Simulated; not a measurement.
# Magnetic state of YFe2Si2 from several starts

Wanted: the moments of YFe2Si2 and the energy of each order that was tried.

Calculated with an electronic-structure code; PBE; plane-wave spin-polarised DFT, collinear, PAW, self-consistent single point; PAW set soft_1.

Most raw output is cut from this account.

In doubt: warnings of the run leave room for a lower electronic state (step 5), so energies may not be the lowest and differences between runs may mislead.

### Step 1. Set-up

It takes space group I4/mmm (No. 139, tetragonal). The conventional cell has a = 3.923 Å, b = 3.923 Å, c = 9.951 Å, α = 90.00°, β = 90.00°, γ = 90.00°. Nearest to Y lie 10 Si at 3.09 to 3.61 Å and 8 Fe at 3.17 Å. Nearest to Fe lie 4 Si at 2.26 Å and 4 Fe at 2.77 Å and 4 Y at 3.17 Å. Nearest to Si lie 4 Fe at 2.26 Å and 5 Si at 2.73 to 3.57 Å and 5 Y at 3.09 to 3.61 Å. Farther neighbours are not listed.

As a file:

```
Y Fe Si
1.0
    -1.96150    1.96150    4.97550
     1.96150   -1.96150    4.97550
     1.96150    1.96150   -4.97550
Y Fe Si
1 2 2
Direct
  0.00000 0.00000 0.00000
  0.75000 0.25000 0.50000
  0.25000 0.75000 0.50000
  0.63735 0.63735 0.00000
  0.36265 0.36265 0.00000
```

### Step 2. Start 1: ferro ++

The first start has every moment pointing the same way.

input.yaml

```yaml
crystal:
  lattice:
    - [-1.9615, 1.9615, 4.9755]
    - [1.9615, -1.9615, 4.9755]
    - [1.9615, 1.9615, -4.9755]
  atoms:
    - { symbol: "Y", position: [0.0, 0.0, 0.0] }
    - { symbol: Fe, position: [0.75, 0.25, 0.5], spin: 2.8 }
    - { symbol: Fe, position: [0.25, 0.75, 0.5], spin: 2.8 }
    - { symbol: Si, position: [0.63734642, 0.63734642, 0.0] }
    - { symbol: Si, position: [0.36265358, 0.36265358, 0.0] }
magnetization:
  spin_polarized: true
kpoints:
  mp_grid: { grid: [12, 12, 12] }
hamiltonian:
  xc: pbe
  pseudopotentials: { kind: paw, paw: { folder: soft_1 } }
scf:
  occupations: { method: fermi_dirac, width: 0.05 }
  lower_state_search: "off"
checkpoint:
  write: ground.run
  compress: false
  write_wavefunctions: false
  write_every: 100000
```

Started as:

```sh
$ dft run input.yaml --threads 4 --pin off --max-ram 8192MiB --backend cpu --events-out ev --progress --plain --runs-dir out
```

The job ended after 12 s (4 threads of Intel Xeon 6975P-C (Granite Rapids), shared host; peak memory 0.84 GiB; 45 s of CPU time).

Site moment by atom:

| atom | site moment (μB) |
| --- | --- |
| Y1 | -0.003 |
| Fe2 | 0.320 |
| Fe3 | 0.320 |
| Si4 | -0.013 |
| Si5 | -0.013 |

The run ends ferromagnetic, with moments up to 0.320 μB.

### Step 3. Start 2: antiferro q=(0,1/2,0) +−+−

Wavevectors q are in fractions of the reciprocal vectors of the first cell as typed.

Now an order with opposed moments, at the same cutoff and smearing.

The cell is doubled to 10 atoms to hold this order.

input.yaml, the sections that differ from step 2:

```yaml
crystal:
  lattice:
    - [-1.9615, 1.9615, 4.9755]
    - [3.923, -3.923, 9.951]
    - [1.9615, 1.9615, -4.9755]
  atoms:
    - { symbol: "Y", position: [0.0, 0.0, 0.0] }
    - { symbol: "Y", position: [0.0, 0.5, 0.0] }
    - { symbol: Fe, position: [0.75, 0.125, 0.5], spin: 2.8 }
    - { symbol: Fe, position: [0.75, 0.625, 0.5], spin: -2.8 }
    - { symbol: Fe, position: [0.25, 0.375, 0.5], spin: 2.8 }
    - { symbol: Fe, position: [0.25, 0.875, 0.5], spin: -2.8 }
    - { symbol: Si, position: [0.63734642, 0.31867321, 0.0] }
    - { symbol: Si, position: [0.63734642, 0.81867321, 0.0] }
    - { symbol: Si, position: [0.36265358, 0.18132679, 0.0] }
    - { symbol: Si, position: [0.36265358, 0.68132679, 0.0] }
kpoints:
  mp_grid: { grid: [12, 6, 12] }
# magnetization, hamiltonian, scf, checkpoint: as in step 2
```

Elapsed: 42 s, on 4 threads; peak memory 2.6 GiB.

The site moment vanishes on all atoms.

The run ends non-magnetic by the rule used here (no moment over 0.15 μB; the largest is 0.000), 0.496 meV an atom above the first run in free energy.

### Step 4. Run 3 (antiferro q=(1/2,1/2,1/2) +−+−)

A self-consistent run from these starting moments shows which magnetic state they lead to.

The cell is doubled to 10 atoms to hold this order.

This run holds the same structure in another cell (a 5.697 → 11.393 Å, b 11.393 → 9.951 Å, c 5.697 → 3.923 Å, α 139.7 → 90.0°, β 139.7 → 69.9°, γ 58.3 → 29.1°).

input.yaml, the sections that differ from step 3:

```yaml
crystal:
  lattice:
    - [-3.923, 3.923, 9.951]
    - [0.0, 0.0, 9.951]
    - [0.0, 3.923, 0.0]
  atoms:
    - { symbol: "Y", position: [0.0, 0.0, 0.0] }
    - { symbol: "Y", position: [0.5, 0.0, 0.0] }
    - { symbol: Fe, position: [0.0, 0.25, 0.5], spin: 2.8 }
    - { symbol: Fe, position: [0.5, 0.25, 0.5], spin: -2.8 }
    - { symbol: Fe, position: [0.5, 0.75, 0.5], spin: 2.8 }
    - { symbol: Fe, position: [0.0, 0.75, 0.5], spin: -2.8 }
    - { symbol: Si, position: [0.0, 0.63734642, 0.0] }
    - { symbol: Si, position: [0.5, 0.63734642, 0.0] }
    - { symbol: Si, position: [0.0, 0.36265358, 0.0] }
    - { symbol: Si, position: [0.5, 0.36265358, 0.0] }
kpoints:
  mp_grid: { grid: [6, 12, 12] }
# magnetization, hamiltonian, scf, checkpoint: as in step 3
```

Run time: 18 s. Hardware: 4 threads; peak memory 1.5 GiB.

Site moment by atom:

| atom | site moment (μB) |
| --- | --- |
| Y1 | 0.000 |
| Y2 | 0.000 |
| Fe3 | 0.449 |
| Fe4 | -0.449 |
| Fe5 | 0.449 |
| Fe6 | -0.449 |
| Si7 | 0.016 |
| Si8 | -0.016 |
| Si9 | -0.016 |
| Si10 | 0.016 |

The run ends antiferromagnetic, with moments up to 0.449 μB, 1.05 meV an atom below the first run in free energy.

### Step 5. Run 4 (antiferro +−)

The density is converged from the given moments; the state reached depends on that start.

input.yaml, the sections that differ from step 4:

```yaml
crystal:
  lattice:
    - [-1.9615, 1.9615, 4.9755]
    - [1.9615, -1.9615, 4.9755]
    - [1.9615, 1.9615, -4.9755]
  atoms:
    - { symbol: "Y", position: [0.0, 0.0, 0.0] }
    - { symbol: Fe, position: [0.75, 0.25, 0.5], spin: 2.8 }
    - { symbol: Fe, position: [0.25, 0.75, 0.5], spin: -2.8 }
    - { symbol: Si, position: [0.63734642, 0.63734642, 0.0] }
    - { symbol: Si, position: [0.36265358, 0.36265358, 0.0] }
kpoints:
  mp_grid: { grid: [12, 12, 12] }
# magnetization, hamiltonian, scf, checkpoint: as in step 4
```

The job ended after 26 s (4 threads; peak memory 0.86 GiB; 1.7 min of CPU time).

The run ends non-magnetic by the rule used here (no moment over 0.15 μB; the largest is 0.000), 0.496 meV an atom above the first run in free energy.

### Step 6. Order 5, typed as antiferro q=(0,0,1/2) +−−+

The cell is doubled to 10 atoms to hold this order.

input.yaml, the sections that differ from step 5:

```yaml
crystal:
  lattice:
    - [-1.9615, 1.9615, 4.9755]
    - [1.9615, -1.9615, 4.9755]
    - [3.923, 3.923, -9.951]
  atoms:
    - { symbol: "Y", position: [0.0, 0.0, 0.0] }
    - { symbol: "Y", position: [0.0, 0.0, 0.5] }
    - { symbol: Fe, position: [0.75, 0.25, 0.25], spin: 2.8 }
    - { symbol: Fe, position: [0.75, 0.25, 0.75], spin: -2.8 }
    - { symbol: Fe, position: [0.25, 0.75, 0.25], spin: -2.8 }
    - { symbol: Fe, position: [0.25, 0.75, 0.75], spin: 2.8 }
    - { symbol: Si, position: [0.63734642, 0.63734642, 0.0] }
    - { symbol: Si, position: [0.63734642, 0.63734642, 0.5] }
    - { symbol: Si, position: [0.36265358, 0.36265358, 0.0] }
    - { symbol: Si, position: [0.36265358, 0.36265358, 0.5] }
kpoints:
  mp_grid: { grid: [12, 12, 6] }
# magnetization, hamiltonian, scf, checkpoint: as in step 5
```

Run time: 27 s. Hardware: 4 threads; peak memory 1.9 GiB.

The run ends antiferromagnetic, with moments up to 0.292 μB, 0.311 meV an atom above the first run in free energy.

### Step 7. Order 6, typed as antiferro q=(1/2,1/2,1/2) +−−+

The cell is doubled to 10 atoms to hold this order.

input.yaml, the sections that differ from step 6:

```yaml
crystal:
  lattice:
    - [-3.923, 3.923, 9.951]
    - [0.0, 0.0, 9.951]
    - [0.0, 3.923, 0.0]
  atoms:
    - { symbol: "Y", position: [0.0, 0.0, 0.0] }
    - { symbol: "Y", position: [0.5, 0.0, 0.0] }
    - { symbol: Fe, position: [0.0, 0.25, 0.5], spin: 2.8 }
    - { symbol: Fe, position: [0.5, 0.25, 0.5], spin: -2.8 }
    - { symbol: Fe, position: [0.5, 0.75, 0.5], spin: -2.8 }
    - { symbol: Fe, position: [0.0, 0.75, 0.5], spin: 2.8 }
    - { symbol: Si, position: [0.0, 0.63734642, 0.0] }
    - { symbol: Si, position: [0.5, 0.63734642, 0.0] }
    - { symbol: Si, position: [0.0, 0.36265358, 0.0] }
    - { symbol: Si, position: [0.5, 0.36265358, 0.0] }
kpoints:
  mp_grid: { grid: [6, 12, 12] }
# magnetization, hamiltonian, scf, checkpoint: as in step 6
```

Wall time 17 s (4 threads); peak memory 1.5 GiB.

The run ends non-magnetic by the rule used here (no moment over 0.15 μB; the largest is 0.000), 0.495 meV an atom above the first run in free energy.

### Step 8. Energies of the orders

Lowest of the starts tried; no proof of the ground state; «order kept» is no where a typed moment turned over or fell under 0.15 μB. Ranking, by row:

| typed order | final state | order kept | energy over the lowest (meV an atom) | energy (meV a magnetic atom) | largest moment (μB) | net moment (μB a cell) | atoms |
| --- | --- | --- | --- | --- | --- | --- | --- |
| antiferro q=(1/2,1/2,1/2) +-+- | antiferromagnetic | yes | 0 | 0 | 0.449 | 0 | 10 |
| ferro ++ | ferromagnetic | yes | 1.046 | 2.615 | 0.32 | 0.626 | 5 |
| antiferro q=(0,0,1/2) +--+ | antiferromagnetic | yes | 1.357 | 3.392 | 0.292 | 0 | 10 |
| antiferro q=(1/2,1/2,1/2) +--+ | non-magnetic | no | 1.541 | 3.853 | 0 | 0 | 10 |
| antiferro q=(0,1/2,0) +-+- | non-magnetic | no | 1.542 | 3.856 | 0 | 0 | 10 |
| antiferro +- | non-magnetic | no | 1.542 | 3.856 | 0 | 0 | 5 |

### Step 9. Results

| Property | Result |
| --- | --- |
| lowest state found | antiferromagnetic (typed antiferro q=(1/2,1/2,1/2) +−+−) |
| largest site moment in that state | 0.449 μB |
| net moment a cell in that state | 0 μB |
| next state | ferromagnetic, 2.62 meV a magnetic atom higher |

Of the runs that finished, the antiferromagnetic state from the start «antiferro q=(1/2,1/2,1/2) +−+−» lies lowest, with moments up to 0.449 μB, 2.6 meV a magnetic atom below the next, a ferromagnetic state. 3 of 6 starts lost or turned typed moments, so their energies belong to the state reached, not the one typed. These are free energies at a smearing of 0.05 eV; extrapolated to zero width the step to the next state is 3.51 meV a magnetic atom.

**Limits.** Only free energies at a smearing of 0.05 eV are compared; with states at the Fermi level the differences shift at zero width. Only 4 distinct collinear end states were compared; further patterns, canted and longer-period orders are not in the ranking. The cell is a database entry; whether it is the phase that this substance takes at low temperature was not checked, so the results belong to this structure alone. The program's own search for lower states was off in the run that this rests on.

[Logs and program files are shortened in this print: banners, set-up blocks, solver, clock and traceback lines can be left out without a mark of their own.]

[Logs are printed without paths, hosts, clocks, repeated set-up lines and the standing remarks that a program may print on its own settings, such as how far it seeks lower states.]

[Hosts, paths, dates, database ids (printed as entryN), source tags and the programs' standing remarks are cut or masked in the printed files.]

[Where a cell is said to come from a database of computed structures, the database is the Materials Project.]
